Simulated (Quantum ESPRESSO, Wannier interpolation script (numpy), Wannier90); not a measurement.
# Turning the moments of MnS, part 2 of 2

The moments of MnS are set along different axes. Does the Hall vector follow them, and does its size change?

Quantum ESPRESSO and Wannier90; PBE with U = 4 eV on Mn, plane waves, spinors with spin–orbit coupling; Wannier interpolation.

So far. Step 7 (SCF on spinors, Quantum ESPRESSO): The run ends ferromagnetic, in the typed pattern.

The database entry behind the starting cell differs from later determinations by our own check (an axis about 0.2 % short against later determinations), so it need not match the best structure at ambient conditions.

## (8) Wannier90

Level of this step: PBE+U plane-wave DFT on spinors with spin-orbit coupling, PseudoDojo norm-conserving fully relativistic potentials; Wannier functions (Wannier90).

Wannier90 is run for this member, with no localisation steps.

Input file w.win:

```
num_wann = 20
num_bands = 32
exclude_bands = 1-8
dis_win_max = 22.34
dis_froz_max = 14.24
dis_num_iter = 40
dis_conv_tol = 1e-7
dis_mix_ratio = 0.8
num_iter = 0
conv_tol = 1e-6
conv_window = 4
num_print_cycles = 50
guiding_centres = true
spinors = true
spn_formatted = true
write_u_matrices = true
begin projections
f=0.000000,0.000000,0.000000:s;d
f=0.500000,0.500000,0.500000:s;p
end projections
begin unit_cell_cart
ang
 0.00000000 2.60450000 2.60450000
 2.60450000 0.00000000 2.60450000
 2.60450000 2.60450000 0.00000000
end unit_cell_cart
begin atoms_frac
Mn 0.00000000 0.00000000 0.00000000
S 0.50000000 0.50000000 0.50000000
end atoms_frac
mp_grid = 5 5 5
begin kpoints
 0.0000000000 0.0000000000 0.0000000000
 0.0000000000 0.0000000000 0.2000000000
 0.0000000000 0.0000000000 0.4000000000
 ... (the rest of the uniform mesh)
end kpoints
```

Started as:

```bash
OMP_NUM_THREADS=1 mpirun -n 4 wannier90.x w > wannier90.out
```

The program printed:

```text
[excerpt: banners, tables of k-points and intermediate centres left out]
                                    SYSTEM
                                    ------
                              Lattice Vectors (Ang)
                    a_1     0.000000   2.604500   2.604500
                    a_2     2.604500   0.000000   2.604500
                    a_3     2.604500   2.604500   0.000000
                   Unit Cell Volume:      35.33484  (Ang^3)
                        Reciprocal-Space Vectors (Ang^-1)
                    b_1    -1.206217   1.206217   1.206217
[...]
 All done: wannier90 exiting
```

Numbers from this step:

- gauge-invariant spread: 25.04 Å²
- diagonal spread: 18.55 Å²
- off-diagonal spread: 10.48 Å²
- total spread: 54.07 Å²

Interpolated by postw90 (geninterp) along a path through the zone, the model misses the run's bands near the Fermi energy by 65 meV r.m.s. (407 meV at most).

## (9) Interpolation on dense meshes

The same sums are made on Wannier90's model.

Input file berry.in:

```
seed = w
model = wannier90
reduce_mesh = true
fermi_energy = 10.67367
temperature = 200
threads = 4
moments = 2.603 2.603 2.603  0.066 0.066 0.066
meshes = 35 35 35  70 70 70  105 105 105
outer_window = -4.21 22.34
frozen_window = -4.21 14.24
broadening = 0.05
plane = -0.0 -0.5 -0.5  0 1 0  0 0 1
plane_points = 61
filled_bands = 13
```

Started as:

```bash
python berry.py berry.in
```

The program printed:

```text
Wannier interpolation of Berry-phase quantities

 bands 32, functions 20, k-points 125 (5 5 5), neighbours 8
 states in the outer window: 27 to 31; frozen: 17 to 20
 subspace: Omega_I = 25.0410 A^2 [...]; least singular value of the projections 9.84e-02; [...]; share on the trial orbitals 0.9578
 total spread 52.6786 A^2
   n      centre (A)                     spread (A^2)
   1    1.3543    0.0000    0.0000    22.2578
   2    0.1042    0.0000    0.0000     6.1658
   3    0.0000    0.0000    0.0000     0.6793
   4    0.0000    0.0000    0.0000     0.9199
   5    0.0000    0.0000    0.0000     0.7179
   6    0.0000    0.0000    0.0000     1.0597
[...]
sums are averaged over 12 operations of the point group (6 with time reversal)
 model ready after 1 s

 anomalous Hall conductivity at the Fermi level (S/cm)
   mesh            T = 0: yz          zx          xy    |  T: yz          zx          xy       seconds   points summed
   35   35   35          0.0         0.0         0.0  |         0.0         0.0         0.0       9.4     42875
   70   70   70         -3.4        -3.4        -3.4  |        -3.4        -3.4        -3.4       7.8     36000
  105  105  105         -3.4        -3.4        -3.4  |        -3.4        -3.4        -3.4      24.1    111375
 mesh 35 35 35: spin Hall z:xy x:yz y:zx      -0.9      -0.9      -0.9; orbital    -142.0    -142.0    -142.0; Nernst   0.000   0.000   0.000
 mesh 70 70 70: spin Hall z:xy x:yz y:zx       0.1       0.1       0.1; orbital    -141.8    -141.8    -141.8; Nernst   0.001   0.001   0.001
 mesh 105 105 105: spin Hall z:xy x:yz y:zx       0.1       0.1       0.1; orbital    -141.8    -141.8    -141.8; Nernst   0.001   0.001   0.001
 largest part removed by the averaging on the shifted mesh 35 35 35 (noise of model and mesh): ahc 0, shc 5, ohc 0

 at the Fermi level, T = 200 K: states below 13.001, density of states 0.007 /eV a cell
 anomalous Nernst conductivity yz zx xy (A/(m K)):     0.001     0.001     0.001
 plasma energies xx yy zz (eV):    0.346    0.346    0.346
 spin moment of the model (muB):    2.886    2.886    2.886
 orbital moment about the atoms (muB):   0.0035   0.0035   0.0035
 spin Hall conductivity ((hbar/e) S/cm); rows current, columns field
   x         0.0        2.1       -2.1
            -2.2       -0.7        0.1
             2.2       -0.1        0.7
   y         0.7        2.2       -0.1
            -2.1        0.0        2.1
             0.1       -2.2       -0.7
   z        -0.7        0.1       -2.2
            -0.1        0.7        2.2
             2.1       -2.1        0.0
 orbital (atom-centred) Hall conductivity ((hbar/e) S/cm); rows current, columns field
   x         0.0        0.0        0.0
             0.0        0.0     -141.8
             0.0      141.8        0.0
   y         0.0        0.0      141.8
             0.0        0.0        0.0
          -141.8        0.0        0.0
   z         0.0     -141.8        0.0
           141.8        0.0        0.0
             0.0        0.0        0.0
[...]
curvature map on 61 x 61 points: largest |Omega| x y z (A^2)        0.2        1.4        1.4

 hybrid Wannier centres of the lowest 13 bands of the model
   normal  place   least direct gap (eV)   Chern number
   b1      0.0          2.631                  0
   b1      0.5          2.762                  0
   b2      0.0          2.632                  0
   b2      0.5          2.762                  0
   b3      0.0          2.632                  0
   b3      0.5          2.762                  0

 done after 50 s
```

Wall time 51 s (4 threads); peak memory 0.24 GiB.

The model misses the run's bands near the Fermi energy by more than 50 meV r.m.s. or 400 meV, so its sums are not taken as properties.

Read from the output:

```
least singular value of the projections            : 0.09838
miss along the path near the Fermi energy, r.m.s.  : 0.0646 eV
miss along the path near the Fermi energy, largest : 0.4073 eV
```

## (10) Outcome

```
comparison : none obtained
```

Fewer than two runs gave values that stand (spin along (0.00, 0.00, 1.00): the model missed its limits and spin along (0.58, 0.58, 0.58): the model missed its limits), so the series gives no comparison.

[Logs and program files are shortened in this print: banners, set-up blocks, solver, clock and traceback lines can be left out without a mark of their own.]

[Logs are printed without paths, hosts, clocks, repeated set-up lines and the standing remarks that a program may print on its own settings, such as how far it seeks lower states.]

[Hosts, paths, dates, database ids (printed as entryN), source tags and the programs' standing remarks are cut or masked in the printed files.]

[Where a cell is said to come from a database of computed structures, the database is the Materials Project.]

[Lattice constants of own cells that a recipe calls measured were typed without a cited source.]

[This study's Quantum ESPRESSO runs used version 7.5.]
